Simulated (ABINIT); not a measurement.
# PbI2 (P-3m1): a self-consistent loop beyond G0W0, cycle by cycle, part 2 of 3

Aim: iterate the self-energy on PbI2 (P-3m1) and follow the gap from cycle to cycle.

ABINIT 10.8.3; PBE and many-body steps on it, plane waves. Known limits of the many-body steps: not at the basis limit; no spin-orbit coupling; coarse k mesh.

So far. Step 5 (evGW0, cycle 1): Against G0W0 in ABINIT (3×3×2 mesh, 119 bands, screening to 106.1 eV, Godby-Needs plasmon pole), the gap moves by +0.165 eV. This first cycle still uses the starting levels; it takes the full correction, at all points of the mesh, and its linearised value is 2.988 eV. Step 6 (evGW0, cycle 2): Against the cycle before, the gap moves by −0.061 eV.

### 7. evGW0, cycle 3

Level of this step: evGW0 on PBE, plane waves, norm-conserving pseudopotentials (ABINIT).

run.abi reads:

```
acell 3*1.0 Angstrom
rprim 
  4.554999999978 0.000000000005 0.000000000000
  -2.277499999993 3.944745714217 0.000000000000
  0.000000000000 0.000000000000 6.977000000000
ntypat 2
znucl 82 53
natom 3
typat 1 2 2
xred 
  0.000000000000 0.000000000000 0.000000000000
  0.333333333333 0.666666666667 0.265000000000
  0.666666666667 0.333333333333 0.735000000000
pp_dirpath "pseudos"
pseudos "Pb.upf, I.upf"
ecut 34
ngkpt 3 3 2
nshiftk 1
shiftk 0 0 0
kptopt 1
chksymbreak 0
istwfk *1
occopt 1
irdwfk 1
optdriver 4
nband 119
gwcalctyp 10
ecutsigx 34
symsigma 1
nkptgw 6
kptgw 
  0.0000000000 0.0000000000 0.0000000000
  0.3333333333 0.0000000000 0.0000000000
  0.3333333333 0.3333333333 0.0000000000
  0.0000000000 0.0000000000 0.5000000000
  0.3333333333 0.0000000000 0.5000000000
  0.3333333333 0.3333333333 0.5000000000
bdgw 
  30 40
  30 40
  30 40
  30 40
  30 40
  30 40
ecuteps 3.9
irdscr 1
ppmodel 1
irdqps 1
indata_prefix "in"
outdata_prefix "out"
tmpdata_prefix "tmp"
```

Run with:

```bash
> OMP_NUM_THREADS=1 mpirun -n 8 abinit run.abi > log
```

What it wrote:

```text
.Version 10.8.3 of ABINIT. v10.8.2 released Aug 2026.

 Symmetries : space group P-3 m 1 (#164); Bravais hP (primitive hexag.)
[... echo of the input left out ...]
== DATASET  1 ==================================================================
-   mpi_nproc: 8, omp_nthreads: 1 (-1 if OMP is not activated)

--- !DatasetInfo
iteration_state: {dtset: 1, }
dimensions: {natom: 3, nkpt: 6, mband: 119, nsppol: 1, nspinor: 1, nspden: 1, mpw: 8051, }
cutoff_energies: {ecut:  34.0, pawecutdg:  -1.0, }
[...]
.  kptgw no:  4; Maximum DeltaE = (  -0.010  -0.000) for band index:  9
.  kptgw no:  5; Maximum DeltaE = (  -0.009   0.000) for band index: 10
.  kptgw no:  6; Maximum DeltaE = (  -0.005   0.000) for band index:  1

== END DATASET(S) ==============================================================
================================================================================

 -outvars: echo values of variables after computation  --------
           etotal      0.0000000000E+00
            nband         119
             nkpt           6
          spgroup         164
 [... the other variables as echoed above ...]

 Calculation completed.
```

Run time: 43 s. Hardware: 8 MPI ranks of Arm Neoverse V2, shared host; peak memory 2.9 GiB; 5.7 min of CPU time.

Numbers from this step:

```
quasiparticle gap on the mesh                         : 3.094 eV
gap of the density functional on the mesh             : 2.233 eV
k of the valence top                                  : 0, 0, 0.5
k of the conduction bottom                            : 0, 0, 0.5
least direct quasiparticle gap on the computed points : 3.094 eV
```

Against the cycle before, the gap moves by +0.002 eV.

### 8. Screening, 3×3×2 mesh, 119 bands, screening to 106.1 eV

This step: RPA screening on PBE, plane waves, norm-conserving pseudopotentials.

run.abi reads:

```
acell 3*1.0 Angstrom
rprim 
  4.554999999978 0.000000000005 0.000000000000
  -2.277499999993 3.944745714217 0.000000000000
  0.000000000000 0.000000000000 6.977000000000
ntypat 2
znucl 82 53
natom 3
typat 1 2 2
xred 
  0.000000000000 0.000000000000 0.000000000000
  0.333333333333 0.666666666667 0.265000000000
  0.666666666667 0.333333333333 0.735000000000
pp_dirpath "pseudos"
pseudos "Pb.upf, I.upf"
ecut 34
ngkpt 3 3 2
nshiftk 1
shiftk 0 0 0
kptopt 1
chksymbreak 0
istwfk *1
occopt 1
irdwfk 1
optdriver 3
nband 119
ecuteps 3.9
inclvkb 2
awtr 1
symchi 1
gwcalctyp 10
mbpt_sciss 1.099 eV
nqptdm 1
qptdm 
  0 0 0
indata_prefix "in"
outdata_prefix "out"
tmpdata_prefix "tmp"
```

What it wrote:

```text
.Version 10.8.3 of ABINIT. v10.8.2 released Aug 2026.

 Symmetries : space group P-3 m 1 (#164); Bravais hP (primitive hexag.)
[... echo of the input left out ...]
== DATASET  1 ==================================================================
-   mpi_nproc: 8, omp_nthreads: 1 (-1 if OMP is not activated)

--- !DatasetInfo
iteration_state: {dtset: 1, }
dimensions: {natom: 3, nkpt: 6, mband: 119, nsppol: 1, nspinor: 1, nspden: 1, mpw: 8051, }
cutoff_energies: {ecut:  34.0, pawecutdg:  -1.0, }
electrons: {nelect:   7.20000000E+01, charge:   0.00000000E+00, occopt:   1.00000000E+00, tsmear:   1.00000000E-02, }

 SCREENING: Calculation of the susceptibility and dielectric matrices

 Based on a program developped by R.W. Godby, V. Olevano, G. Onida, and L. Reining.
 Incorporated in ABINIT by V. Olevano, G.-M. Rignanese, and M. Torrent.
.Using double precision arithmetic ; gwpc =  8

[... cell and pseudopotentials left out ...]
--------------------------------------------------------------------------------

 ==== K-mesh for the wavefunctions ====
 Number of points in the irreducible wedge :     6
[... list of points left out ...]
 Together with 12 symmetry operations and time-reversal symmetry
 yields    18 points in the full Brillouin Zone.

 ==== Q-mesh for the screening function ====
 Number of points in the irreducible wedge :     6
[... list of points left out ...]
 Together with 12 symmetry operations and time-reversal symmetry
 yields    18 points in the full Brillouin Zone.

 setmesh: FFT mesh size selected  =    25x   25x   45
          total number of points  =        28125

 vcoul_init : cutoff-mode = AUXILIARY_FUNCTION
 q-points for optical limit:   1
     1)      0.000010    0.000020    0.000030

 Dielectric matrix will be calculated only for some
 selected q points provided by the user through the input variables
 nqptdm and qptdm

- screening: taking advantage of time-reversal symmetry
- Maximum band index for partially occupied states nbvw = 36
- Remaining bands to be divided among processors   nbcw = 83
- Number of bands treated by each node ~10

 rdqps: reading QP wavefunctions of the previous step
        looking for file in_QPS
 file not found, 1st iteration initialized with KS eigenelements

 screening : performing a first self-consistency
 update of the energies in W by a scissor operator
 applying a scissor operator of [eV] :   1.099

 Number of electrons calculated from density =   72.0000; Expected =   72.0000
 average of density, n =  0.085106
 r_s =    1.4103
 omega_plasma =   28.1407 [eV]

 calculating chi0 at frequencies [eV] :
  1    0.000000E+00    0.000000E+00
  2    0.000000E+00    2.814074E+01

--------------------------------------------------------------------------------
  q-point number  1        q = ( 0.000000, 0.000000, 0.000000) [r.l.u.]
--------------------------------------------------------------------------------
[... chi0 elements left out ...]
 For q-point:  0.000010 0.000020 0.000030
  dielectric constant =   5.1635
  dielectric constant without local fields =   6.2617

  Average fulfillment of the sum rule on Im[epsilon] for q-point    1 :     50.85  [%]
[... wings left out ...]
== END DATASET(S) ==============================================================
================================================================================

 -outvars: echo values of variables after computation  --------
           etotal      0.0000000000E+00
            nband         119
             nkpt           6
          spgroup         164
 [... the other variables as echoed above ...]

 Calculation completed.
```

Elapsed: 17 s, on 8 MPI ranks; peak memory 2.2 GiB; 2.2 min of CPU time.

Numbers from this step:

- ε∞ with local fields, on this mesh, along the program's q direction: 5.163
- the same without local fields: 6.262
- plasma frequency: 28.14 eV
- plane waves in the screening matrix: 299

This screening uses the functional's bands under a rigid shift, the mean opening of the cycle before.

### 9. Screening, 3×3×2 mesh, 119 bands, screening to 106.1 eV

This step: RPA screening on PBE from quasiparticle energies, plane waves, norm-conserving pseudopotentials.

Changes to run.abi since step 8:

```diff
@@ -30,7 +30,11 @@
 symchi 1
+irdqps 1
 gwcalctyp 10
-mbpt_sciss 1.099 eV
-nqptdm 1
+nqptdm 5
 qptdm 
-  0 0 0
+  0.3333333333 0.0000000000 0.0000000000
+  0.3333333333 0.3333333333 0.0000000000
+  0.0000000000 0.0000000000 0.5000000000
+  0.3333333333 0.0000000000 0.5000000000
+  0.3333333333 0.3333333333 0.5000000000
 indata_prefix "in"
```

mrgscr.stdin reads:

```
2
merged
q0_SCR
out_SCR
1
```

Run with:

```bash
> OMP_NUM_THREADS=1 mpirun -n 8 abinit run.abi > log; mrgscr < mrgscr.stdin
```

What it wrote:

```text
.Version 10.8.3 of ABINIT. v10.8.2 released Aug 2026.

 Symmetries : space group P-3 m 1 (#164); Bravais hP (primitive hexag.)
[... echo of the input left out ...]
== DATASET  1 ==================================================================
-   mpi_nproc: 8, omp_nthreads: 1 (-1 if OMP is not activated)

--- !DatasetInfo
iteration_state: {dtset: 1, }
dimensions: {natom: 3, nkpt: 6, mband: 119, nsppol: 1, nspinor: 1, nspden: 1, mpw: 8051, }
cutoff_energies: {ecut:  34.0, pawecutdg:  -1.0, }
[...]
q-point number  1        q = ( 0.333333, 0.000000, 0.000000) [r.l.u.]
--------------------------------------------------------------------------------
[... chi0 elements left out ...]
  Average fulfillment of the sum rule on Im[epsilon] for q-point    2 :     55.84  [%]

--------------------------------------------------------------------------------
  q-point number  2        q = ( 0.333333, 0.333333, 0.000000) [r.l.u.]
--------------------------------------------------------------------------------
[... chi0 elements left out ...]
  Average fulfillment of the sum rule on Im[epsilon] for q-point    3 :     52.61  [%]

 [... 3 further q-points ...]
```

Run time: 14 s. Hardware: 8 MPI ranks; peak memory 1.8 GiB; 1.9 min of CPU time.

This step gave:

```
plasma frequency                    : 28.14 eV
plane waves in the screening matrix : 299
```

This screening reads the quasiparticle levels of the cycle before.

### 10. evGW, cycle 1

This step: evGW on PBE, plane waves, norm-conserving pseudopotentials.

Changes to run.abi since step 9:

```diff
@@ -24,12 +24,10 @@
 irdwfk 1
-optdriver 3
+optdriver 4
 nband 119
-ecuteps 3.9
-inclvkb 2
-awtr 1
-symchi 1
-irdqps 1
 gwcalctyp 10
-nqptdm 5
-qptdm 
+ecutsigx 34
+symsigma 1
+nkptgw 6
+kptgw 
+  0.0000000000 0.0000000000 0.0000000000
   0.3333333333 0.0000000000 0.0000000000
@@ -39,2 +37,13 @@
   0.3333333333 0.3333333333 0.5000000000
+bdgw 
+  30 40
+  30 40
+  30 40
+  30 40
+  30 40
+  30 40
+ecuteps 3.9
+irdscr 1
+ppmodel 1
+irdqps 1
 indata_prefix "in"
```

Run with:

```bash
> OMP_NUM_THREADS=1 mpirun -n 8 abinit run.abi > log
```

What it wrote:

```text
.Version 10.8.3 of ABINIT. v10.8.2 released Aug 2026.

 Symmetries : space group P-3 m 1 (#164); Bravais hP (primitive hexag.)
[... echo of the input left out ...]
== DATASET  1 ==================================================================
-   mpi_nproc: 8, omp_nthreads: 1 (-1 if OMP is not activated)

--- !DatasetInfo
iteration_state: {dtset: 1, }
dimensions: {natom: 3, nkpt: 6, mband: 119, nsppol: 1, nspinor: 1, nspden: 1, mpw: 8051, }
cutoff_energies: {ecut:  34.0, pawecutdg:  -1.0, }
[...]
.  kptgw no:  4; Maximum DeltaE = (  -0.101  -0.000) for band index:  1
.  kptgw no:  5; Maximum DeltaE = (  -0.099  -0.000) for band index:  1
.  kptgw no:  6; Maximum DeltaE = (  -0.108   0.001) for band index:  1

== END DATASET(S) ==============================================================
================================================================================

 -outvars: echo values of variables after computation  --------
           etotal      0.0000000000E+00
            nband         119
             nkpt           6
          spgroup         164
 [... the other variables as echoed above ...]

 Calculation completed.
```

Elapsed: 40 s, on 8 MPI ranks; peak memory 2.9 GiB; 5.4 min of CPU time.

Numbers from this step:

```
quasiparticle gap on the mesh                         : 3.299 eV
gap of the density functional on the mesh             : 2.233 eV
k of the valence top                                  : 0, 0, 0.5
k of the conduction bottom                            : 0, 0, 0.5
least direct quasiparticle gap on the computed points : 3.299 eV
```

Against G0W0 in ABINIT (3×3×2 mesh, 119 bands, screening to 106.1 eV, Godby-Needs plasmon pole), the gap moves by +0.311 eV.

### 11. Screening, 3×3×2 mesh, 119 bands, screening to 106.1 eV

This step: RPA screening on PBE, plane waves, norm-conserving pseudopotentials.

run.abi reads:

```
acell 3*1.0 Angstrom
rprim 
  4.554999999978 0.000000000005 0.000000000000
  -2.277499999993 3.944745714217 0.000000000000
  0.000000000000 0.000000000000 6.977000000000
ntypat 2
znucl 82 53
natom 3
typat 1 2 2
xred 
  0.000000000000 0.000000000000 0.000000000000
  0.333333333333 0.666666666667 0.265000000000
  0.666666666667 0.333333333333 0.735000000000
pp_dirpath "pseudos"
pseudos "Pb.upf, I.upf"
ecut 34
ngkpt 3 3 2
nshiftk 1
shiftk 0 0 0
kptopt 1
chksymbreak 0
istwfk *1
occopt 1
irdwfk 1
optdriver 3
nband 119
ecuteps 3.9
inclvkb 2
awtr 1
symchi 1
gwcalctyp 10
mbpt_sciss 1.313 eV
nqptdm 1
qptdm 
  0 0 0
indata_prefix "in"
outdata_prefix "out"
tmpdata_prefix "tmp"
```

What it wrote:

```text
.Version 10.8.3 of ABINIT. v10.8.2 released Aug 2026.

 Symmetries : space group P-3 m 1 (#164); Bravais hP (primitive hexag.)
[... echo of the input left out ...]
== DATASET  1 ==================================================================
-   mpi_nproc: 8, omp_nthreads: 1 (-1 if OMP is not activated)

--- !DatasetInfo
iteration_state: {dtset: 1, }
dimensions: {natom: 3, nkpt: 6, mband: 119, nsppol: 1, nspinor: 1, nspden: 1, mpw: 8051, }
cutoff_energies: {ecut:  34.0, pawecutdg:  -1.0, }
[...]
[... chi0 elements left out ...]
 For q-point:  0.000010 0.000020 0.000030
  dielectric constant =   5.0272
  dielectric constant without local fields =   6.0748

  Average fulfillment of the sum rule on Im[epsilon] for q-point    1 :     51.24  [%]
[... wings left out ...]
== END DATASET(S) ==============================================================
================================================================================

 -outvars: echo values of variables after computation  --------
           etotal      0.0000000000E+00
            nband         119
             nkpt           6
          spgroup         164
 [... the other variables as echoed above ...]

 Calculation completed.
```

Elapsed: 19 s, on 8 MPI ranks; peak memory 2 GiB.

Numbers from this step:

```
ε∞ with local fields, on this mesh, along the program's q direction : 5.027
the same without local fields                                       : 6.075
plasma frequency                                                    : 28.14 eV
plane waves in the screening matrix                                 : 299
```

This screening uses the functional's bands under a rigid shift, the mean opening of the cycle before.

### 12. Screening, 3×3×2 mesh, 119 bands, screening to 106.1 eV

This step: RPA screening on PBE from quasiparticle energies, plane waves, norm-conserving pseudopotentials.

Changes to run.abi since step 11:

```diff
@@ -30,7 +30,11 @@
 symchi 1
+irdqps 1
 gwcalctyp 10
-mbpt_sciss 1.313 eV
-nqptdm 1
+nqptdm 5
 qptdm 
-  0 0 0
+  0.3333333333 0.0000000000 0.0000000000
+  0.3333333333 0.3333333333 0.0000000000
+  0.0000000000 0.0000000000 0.5000000000
+  0.3333333333 0.0000000000 0.5000000000
+  0.3333333333 0.3333333333 0.5000000000
 indata_prefix "in"
```

mrgscr.stdin is that of step 9.

Run with:

```bash
> OMP_NUM_THREADS=1 mpirun -n 8 abinit run.abi > log; mrgscr < mrgscr.stdin
```

What it wrote:

```text
.Version 10.8.3 of ABINIT. v10.8.2 released Aug 2026.

 Symmetries : space group P-3 m 1 (#164); Bravais hP (primitive hexag.)
[... echo of the input left out ...]
== DATASET  1 ==================================================================
-   mpi_nproc: 8, omp_nthreads: 1 (-1 if OMP is not activated)

--- !DatasetInfo
iteration_state: {dtset: 1, }
dimensions: {natom: 3, nkpt: 6, mband: 119, nsppol: 1, nspinor: 1, nspden: 1, mpw: 8051, }
cutoff_energies: {ecut:  34.0, pawecutdg:  -1.0, }
[...]
q-point number  1        q = ( 0.333333, 0.000000, 0.000000) [r.l.u.]
--------------------------------------------------------------------------------
[... chi0 elements left out ...]
  Average fulfillment of the sum rule on Im[epsilon] for q-point    2 :     56.15  [%]

--------------------------------------------------------------------------------
  q-point number  2        q = ( 0.333333, 0.333333, 0.000000) [r.l.u.]
--------------------------------------------------------------------------------
[... chi0 elements left out ...]
  Average fulfillment of the sum rule on Im[epsilon] for q-point    3 :     52.83  [%]

 [... 3 further q-points ...]
```

Elapsed: 16 s, on 8 MPI ranks; peak memory 1.8 GiB.

Numbers from this step:

* plasma frequency: 28.14 eV
* plane waves in the screening matrix: 299

This screening reads the quasiparticle levels of the cycle before.

### 13. evGW, cycle 2

This step: evGW on PBE, plane waves, norm-conserving pseudopotentials.

Changes to run.abi since step 12:

```diff
@@ -24,12 +24,10 @@
 irdwfk 1
-optdriver 3
+optdriver 4
 nband 119
-ecuteps 3.9
-inclvkb 2
-awtr 1
-symchi 1
-irdqps 1
 gwcalctyp 10
-nqptdm 5
-qptdm 
+ecutsigx 34
+symsigma 1
+nkptgw 6
+kptgw 
+  0.0000000000 0.0000000000 0.0000000000
   0.3333333333 0.0000000000 0.0000000000
@@ -39,2 +37,13 @@
   0.3333333333 0.3333333333 0.5000000000
+bdgw 
+  30 40
+  30 40
+  30 40
+  30 40
+  30 40
+  30 40
+ecuteps 3.9
+irdscr 1
+ppmodel 1
+irdqps 1
 indata_prefix "in"
```

Run with:

```bash
> OMP_NUM_THREADS=1 mpirun -n 8 abinit run.abi > log
```

What it wrote:

```text
.Version 10.8.3 of ABINIT. v10.8.2 released Aug 2026.

 Symmetries : space group P-3 m 1 (#164); Bravais hP (primitive hexag.)
[... echo of the input left out ...]
== DATASET  1 ==================================================================
-   mpi_nproc: 8, omp_nthreads: 1 (-1 if OMP is not activated)

--- !DatasetInfo
iteration_state: {dtset: 1, }
dimensions: {natom: 3, nkpt: 6, mband: 119, nsppol: 1, nspinor: 1, nspden: 1, mpw: 8051, }
cutoff_energies: {ecut:  34.0, pawecutdg:  -1.0, }
[...]
.  kptgw no:  4; Maximum DeltaE = (  -0.010   0.000) for band index:  1
.  kptgw no:  5; Maximum DeltaE = (   0.006   0.000) for band index:  4
.  kptgw no:  6; Maximum DeltaE = (  -0.010  -0.000) for band index:  1

== END DATASET(S) ==============================================================
================================================================================

 -outvars: echo values of variables after computation  --------
           etotal      0.0000000000E+00
            nband         119
             nkpt           6
          spgroup         164
 [... the other variables as echoed above ...]

 Calculation completed.
```

It took 44 s on 8 MPI ranks; peak memory 2.9 GiB.

This step gave:

```yaml
quasiparticle_gap_on_the_mesh: 3.316 eV
gap_of_the_density_functional_on_the_mesh: 2.233 eV
k_of_the_valence_top: 0, 0, 0.5
k_of_the_conduction_bottom: 0, 0, 0.5
least_direct_quasiparticle_gap_on_the_computed_points: 3.316 eV
```

Against the cycle before, the gap moves by +0.017 eV.

### 14. Screening, 3×3×2 mesh, 119 bands, screening to 106.1 eV

This step: RPA screening on PBE, plane waves, norm-conserving pseudopotentials.

run.abi reads:

```
acell 3*1.0 Angstrom
rprim 
  4.554999999978 0.000000000005 0.000000000000
  -2.277499999993 3.944745714217 0.000000000000
  0.000000000000 0.000000000000 6.977000000000
ntypat 2
znucl 82 53
natom 3
typat 1 2 2
xred 
  0.000000000000 0.000000000000 0.000000000000
  0.333333333333 0.666666666667 0.265000000000
  0.666666666667 0.333333333333 0.735000000000
pp_dirpath "pseudos"
pseudos "Pb.upf, I.upf"
ecut 34
ngkpt 3 3 2
nshiftk 1
shiftk 0 0 0
kptopt 1
chksymbreak 0
istwfk *1
occopt 1
irdwfk 1
optdriver 3
nband 119
ecuteps 3.9
inclvkb 2
awtr 1
symchi 1
gwcalctyp 10
mbpt_sciss 1.331 eV
nqptdm 1
qptdm 
  0 0 0
indata_prefix "in"
outdata_prefix "out"
tmpdata_prefix "tmp"
```

What it wrote:

```text
.Version 10.8.3 of ABINIT. v10.8.2 released Aug 2026.

 Symmetries : space group P-3 m 1 (#164); Bravais hP (primitive hexag.)
[... echo of the input left out ...]
== DATASET  1 ==================================================================
-   mpi_nproc: 8, omp_nthreads: 1 (-1 if OMP is not activated)

--- !DatasetInfo
iteration_state: {dtset: 1, }
dimensions: {natom: 3, nkpt: 6, mband: 119, nsppol: 1, nspinor: 1, nspden: 1, mpw: 8051, }
cutoff_energies: {ecut:  34.0, pawecutdg:  -1.0, }
[...]
[... chi0 elements left out ...]
 For q-point:  0.000010 0.000020 0.000030
  dielectric constant =   5.0162
  dielectric constant without local fields =   6.0597

  Average fulfillment of the sum rule on Im[epsilon] for q-point    1 :     51.27  [%]
[... wings left out ...]
== END DATASET(S) ==============================================================
================================================================================

 -outvars: echo values of variables after computation  --------
           etotal      0.0000000000E+00
            nband         119
             nkpt           6
          spgroup         164
 [... the other variables as echoed above ...]

 Calculation completed.
```

Wall time 17 s (8 MPI ranks); peak memory 2.1 GiB.

Numbers from this step:

* ε∞ with local fields, on this mesh, along the program's q direction: 5.016
* the same without local fields: 6.060
* plasma frequency: 28.14 eV
* plane waves in the screening matrix: 299

This screening uses the functional's bands under a rigid shift, the mean opening of the cycle before.

(Continued in part 3 of 3.)

[Paths, hosts, dates, memory and timing lines, banners, echoed tables and standing remarks are left out of the program output.]

[Logs are printed without paths, hosts, clocks, repeated set-up lines and the standing remarks that a program may print on its own settings, such as how far it seeks lower states.]

[Runs of the session that timed out or met a known fault of the program may be left out.]

[Hosts, paths, dates, database ids (printed as entryN), source tags and the programs' standing remarks are cut or masked in the printed files.]

[G0W0 gaps are taken among the corrected bands and points alone; a level outside them can change the order at an edge.]

[Where the unnamed code stands beside ABINIT at settings called matched, ABINIT's density can come from a denser mesh and the files from another edition; pairs whose starting gaps differed by over 0.03 eV were left out, so agreement reads better than it is.]
